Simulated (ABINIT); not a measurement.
## A GW chain in ABINIT: AgBr (Bromargyrite)

How does a plane-wave GW calculation on AgBr (Bromargyrite) run from the first input to the gap?

Program: ABINIT 10.8.3. Level of theory: PBE and many-body steps on it, plane waves. Results are calculated unless marked as measured.

### 1. The starting structure

The structure is cubic, space group Fm-3m (No. 225). The conventional cell has a = 5.774 Å, b = 5.774 Å, c = 5.774 Å, α = 90.00°, β = 90.00°, γ = 90.00°. Nearest to Ag lie 6 Br at 2.89 Å. Nearest to Br lie 6 Ag at 2.89 Å. Farther neighbours and most contacts between anions are not listed.

Coordinates:

```cif
data_structure
_symmetry_space_group_name_H-M 'P 1'
_symmetry_Int_Tables_number 1
_cell_length_a 4.0832
_cell_length_b 4.0832
_cell_length_c 4.0832
_cell_angle_alpha 60.000
_cell_angle_beta 60.000
_cell_angle_gamma 60.000
_cell_volume 48.14
loop_
_atom_site_label
_atom_site_type_symbol
_atom_site_fract_x
_atom_site_fract_y
_atom_site_fract_z
_atom_site_occupancy
Ag1 Ag 0.00000 0.00000 0.00000 1
Br2 Br 0.50000 0.50000 0.50000 1
```

The cell and positions come from the Crystallography Open Database and are kept as given unless a step says otherwise.

### 2. Ground state

This step: ABINIT 10.8.3; DFT, PBE, plane waves, norm-conserving pseudopotentials.

The ground-state density comes first.

run.abi

```
acell 3*1.0 Angstrom
rprim 
  0.000000000000 2.887250000000 2.887250000000
  2.887250000000 0.000000000000 2.887250000000
  2.887250000000 2.887250000000 0.000000000000
ntypat 2
znucl 47 35
natom 2
typat 1 2
xred 
  0.000000000000 0.000000000000 0.000000000000
  0.500000000000 0.500000000000 0.500000000000
pp_dirpath "pseudos"
pseudos "Ag.upf, Br.upf"
ecut 37
ngkpt 6 6 6
nshiftk 1
shiftk 0 0 0
kptopt 1
chksymbreak 0
nband 18
occopt 1
tolvrs 1e-10
nstep 60
prtwf 0
optforces 0
optstress 0
indata_prefix "in"
outdata_prefix "out"
tmpdata_prefix "tmp"
```

Launch:

```
OMP_NUM_THREADS=1 mpirun -n 4 abinit run.abi > log
```

Numbers of over 12 decimals in the logs are rounded to 6 here.

What it wrote:

```text
.Version 10.8.3 of ABINIT. v10.8.2 released Aug 2026.

 Symmetries : space group Fm -3 m (#225); Bravais cF (face-center cubic)
================================================================================
 Values of the parameters that define the memory need of the present run
     intxc =       0    ionmov =       0      iscf =       7    lmnmax =       6
     lnmax =       6     mgfft =      45  mpssoang =       3    mqgrid =    3001
     natom =       2  nloc_mem =       1    nspden =       1   nspinor =       1
    nsppol =       1      nsym =      48    n1xccc =    2501    ntypat =       2
    occopt =       1   xclevel =       2
-    mband =          18        mffmem =           1         mkmem =           4
       mpw =        3515          nfft =       91125          nkpt =          16
================================================================================
  Rough estimation (10% accuracy) of disk space for files :
================================================================================

--------------------------------------------------------------------------------
------------- Echo of variables that govern the present computation ------------
--------------------------------------------------------------------------------
 -outvars: echo values of preprocessed input variables --------
            acell      1.8897261259E+00  1.8897261259E+00  1.8897261259E+00 Bohr

      chksymbreak           0
             ecut      3.70000000E+01 Hartree
-          fftalg         312

              ixc     -101130
              kpt      0.00000000E+00  0.00000000E+00  0.00000000E+00
                       1.66666667E-01  0.00000000E+00  0.00000000E+00
                       3.33333333E-01  0.00000000E+00  0.00000000E+00
                       5.00000000E-01  0.00000000E+00  0.00000000E+00
                       1.66666667E-01  1.66666667E-01  0.00000000E+00
                       3.33333333E-01  1.66666667E-01  0.00000000E+00
                       5.00000000E-01  1.66666667E-01  0.00000000E+00
                      -3.33333333E-01  1.66666667E-01  0.00000000E+00
                      -1.66666667E-01  1.66666667E-01  0.00000000E+00
   [... 5 further rows ...]
                      -3.33333333E-01  3.33333333E-01  1.66666667E-01
                      -3.33333333E-01  5.00000000E-01  1.66666667E-01
         kptrlatt        6    0    0      0    6    0      0    0    6
          kptrlen      4.62966435E+01
P           mkmem           4
            natom           2
            nband          18
            ngfft          45      45      45
             nkpt          16
            nstep          60
             nsym          48
           ntypat           2
              occ      2.000000  2.000000  2.000000  2.000000  2.000000  2.000000
                       2.000000  2.000000  2.000000  2.000000  2.000000  2.000000
                       2.000000  0.000000  0.000000  0.000000  0.000000  0.000000
        optforces           0
        optstress           0
            prtwf           0
            rprim      0.0000000000E+00  2.8872500000E+00  2.8872500000E+00
[...]
spgroup         225

           tolvrs      1.00000000E-10

             xred      0.0000000000E+00  0.0000000000E+00  0.0000000000E+00
[...]
znucl       47.00000   35.00000

================================================================================

 chkinp: Checking input parameters for consistency.

================================================================================
== DATASET  1 ==================================================================
-   mpi_nproc: 4, omp_nthreads: 1 (-1 if OMP is not activated)

--- !DatasetInfo
iteration_state: {dtset: 1, }
dimensions: {natom: 2, nkpt: 16, mband: 18, nsppol: 1, nspinor: 1, nspden: 1, mpw: 3515, }
cutoff_energies: {ecut:  37.0, pawecutdg:  -1.0, }
electrons: {nelect:   2.60000000E+01, charge:   0.00000000E+00, occopt:   1.00000000E+00, tsmear:   1.00000000E-02, }

 Real(R)+Recip(G) space primitive vectors, cartesian coordinates (Bohr,Bohr^-1):
 R(1)=  0.0000000  5.4561118  5.4561118  G(1)= -0.0916404  0.0916404  0.0916404
 R(2)=  5.4561118  0.0000000  5.4561118  G(2)=  0.0916404 -0.0916404  0.0916404
 R(3)=  5.4561118  5.4561118  0.0000000  G(3)=  0.0916404  0.0916404 -0.0916404
 Unit cell volume ucvol=  3.2484768E+02 bohr^3
 Angles (23,13,12)=  6.00000000E+01  6.00000000E+01  6.00000000E+01 degrees

 getcut: wavevector=  0.0000  0.0000  0.0000  ngfft=  45  45  45
         ecut(hartree)=     37.000   => boxcut(ratio)=   2.08252

--- Pseudopotential description ------------------------------------------------
- Ag Generated using ONCVPSP code by D. R. Hamann
- 47.00000  19.00000  171031                  znucl, zion, pspdat
12 -101130 2 -1 1538                          pspcod,pspxc,lmax,lloc,mmax
     nproj     2     2     2
  pspatm : epsatm=   27.55768671
         --- l  ekb(1:nproj) -->
[...]
pspatm: atomic psp has been read  and splines computed

- Br Generated using ONCVPSP code by D. R. Hamann
- 35.00000   7.00000  171031                  znucl, zion, pspdat
12 -101130 2 -1 1098                          pspcod,pspxc,lmax,lloc,mmax
     nproj     2     2     2
  pspatm : epsatm=   11.64859065
         --- l  ekb(1:nproj) -->
[...]
2    2.589748    0.385882
 pspatm: atomic psp has been read  and splines computed

   1.01936321E+03                                ecore*ucvol(ha*bohr**3)
--------------------------------------------------------------------------------

_setup2: Arith. and geom. avg. npw (full set) are    3492.727    3492.710

================================================================================

--- !BeginCycle
iteration_state: {dtset: 1, }
solver: {iscf: 7, nstep: 60, nline: 4, wfoptalg: 0, }
tolerances: {tolvrs: 1.00E-10, }

     iter   Etot(hartree)      deltaE(h)  residm     vres2
 ETOT  1  -170.55367081920    -1.706E+02 2.277E-01 8.928E+01
 ETOT  2  -170.77179972360    -2.181E-01 5.234E-02 2.577E+01
 ETOT  3  -170.77456752246    -2.768E-03 9.878E-03 8.805E-01
 ETOT  4  -170.77474853043    -1.810E-04 2.697E-04 1.035E-01
 ETOT  5  -170.77475412196    -5.592E-06 2.135E-04 3.543E-03
 ETOT  6  -170.77475429010    -1.681E-07 1.401E-04 5.676E-04
 ETOT  7  -170.77475433908    -4.897E-08 1.123E-04 8.952E-07
 ETOT  8  -170.77475433915    -7.736E-11 6.452E-05 1.690E-08
 ETOT  9  -170.77475433914     1.137E-11 5.126E-05 9.343E-11

 At SCF step    9       vres2   =  9.34E-11 < tolvrs=  1.00E-10 =>converged.

--- !ResultsGS
iteration_state: {dtset: 1, }
comment   : Summary of ground state results
lattice_vectors:
- [  0.0000000,   5.4561118,   5.4561118, ]
- [  5.4561118,   0.0000000,   5.4561118, ]
- [  5.4561118,   5.4561118,   0.0000000, ]
lattice_lengths: [   7.71611,    7.71611,    7.71611, ]
lattice_angles: [ 60.000,  60.000,  60.000, ] # degrees, (23, 13, 12)
lattice_volume:   3.2484768E+02
convergence: {deltae:  1.137E-11, res2:  9.343E-11, residm:  5.126E-05, diffor:  0.000E+00, }
etotal    :  -1.70774754E+02
entropy   :   0.00000000E+00
fermie    :   1.71325998E-01
cartesian_stress_tensor: null
pressure_GPa: null
xred      :
- [  0.0000E+00,   0.0000E+00,   0.0000E+00, Ag]
- [  5.0000E-01,   5.0000E-01,   5.0000E-01, Br]
cartesian_forces: null
force_length_stats: {min: null, max: null, mean: null, }

 Integrated electronic density in atomic spheres:
 ------------------------------------------------
 Atom  Sphere_radius  Integrated_density
    1        2.00000         16.40320830
    2        2.00000          4.19234767
================================================================================

 ----iterations are completed or convergence reached----

 Mean square residual over all n,k,spin=   17.826E-08; max=  51.263E-06
 reduced coordinates (array xred) for    2 atoms
       0.000000000000      0.000000000000      0.000000000000
       0.500000000000      0.500000000000      0.500000000000
 rms dE/dt=  0.0000E+00; max dE/dt=  0.0000E+00; dE/dt below (all hartree)
    1       0.000000000000      0.000000000000      0.000000000000
    2       0.000000000000      0.000000000000      0.000000000000

 cartesian coordinates (angstrom) at end:
    1      0.000000     0.000000     0.000000
    2      2.887250     2.887250     2.887250
 length scales=  1.889726125908  1.889726125908  1.889726125908 bohr
              =  1.000000000000  1.000000000000  1.000000000000 angstroms
 prteigrs : about to open file out_EIG
 Fermi (or HOMO) energy (hartree) =   0.17133   Average Vxc (hartree)=  -0.36970
 Eigenvalues (hartree) for nkpt=  16  k points:
 kpt#   1, nband= 18, wtk=  0.00463, kpt=  0.0000  0.0000  0.0000 (reduced coord)
  -3.13926   -1.79869   -1.79869   -1.79869   -0.37877    0.07132    0.07132    0.07132
   0.07133    0.07133    0.10269    0.10269    0.10269    0.19618    0.53633    0.53633
   0.53633    0.58355
 prteigrs : prtvol=0 or 1, do not print more k-points.

--- !EnergyTerms
iteration_state     : {dtset: 1, }
comment             : Components of total free energy in Hartree
kinetic             :  5.76890731150924E+01
hartree             :  5.25853306808637E+01
xc                  : -2.83645811271828E+01
Ewald energy        : -9.94143125350049E+01
psp_core            :  3.13797289705744E+00
local_psp           : -1.56571385305273E+02
non_local_psp       :  1.63147935305799E-01
total_energy        : -1.70774754339142E+02
total_energy_eV     : -4.64701780138490E+03
band_energy         : -1.66197525756760E+01

== END DATASET(S) ==============================================================
================================================================================

 -outvars: echo values of variables after computation  --------
           etotal     -1.7077475434E+02
            nband          18
             nkpt          16
          spgroup         225
 [... the other variables as echoed above ...]

 Calculation completed.
```

Elapsed: 12 s, on 4 MPI ranks of Arm Neoverse V1, shared host; peak memory 0.32 GiB; 49 s of CPU time.

This step gave:

```yaml
total_energy: -4647.0178 eV
gap: 0.6762 eV
k_of_the_valence_top: 0.5, 0, 0
k_of_the_conduction_bottom: 0, 0, 0
least_direct_gap: 2.544 eV
```

The gap is indirect, with the least direct gap 1.87 eV higher.

[end of part 1 of 3]

[Paths, hosts, dates, memory and timing lines, banners, echoed tables and standing remarks are left out of the program output.]

[Logs are printed without paths, hosts, clocks, repeated set-up lines and the standing remarks that a program may print on its own settings, such as how far it seeks lower states.]

[Runs of the session that timed out or met a known fault of the program may be left out.]

[Hosts, paths, dates, database ids (printed as entryN), source tags and the programs' standing remarks are cut or masked in the printed files.]

[G0W0 gaps are taken among the corrected bands and points alone; a level outside them can change the order at an edge.]

[Where the unnamed code stands beside ABINIT at settings called matched, ABINIT's density can come from a denser mesh and the files from another edition; pairs whose starting gaps differed by over 0.03 eV were left out, so agreement reads better than it is.]
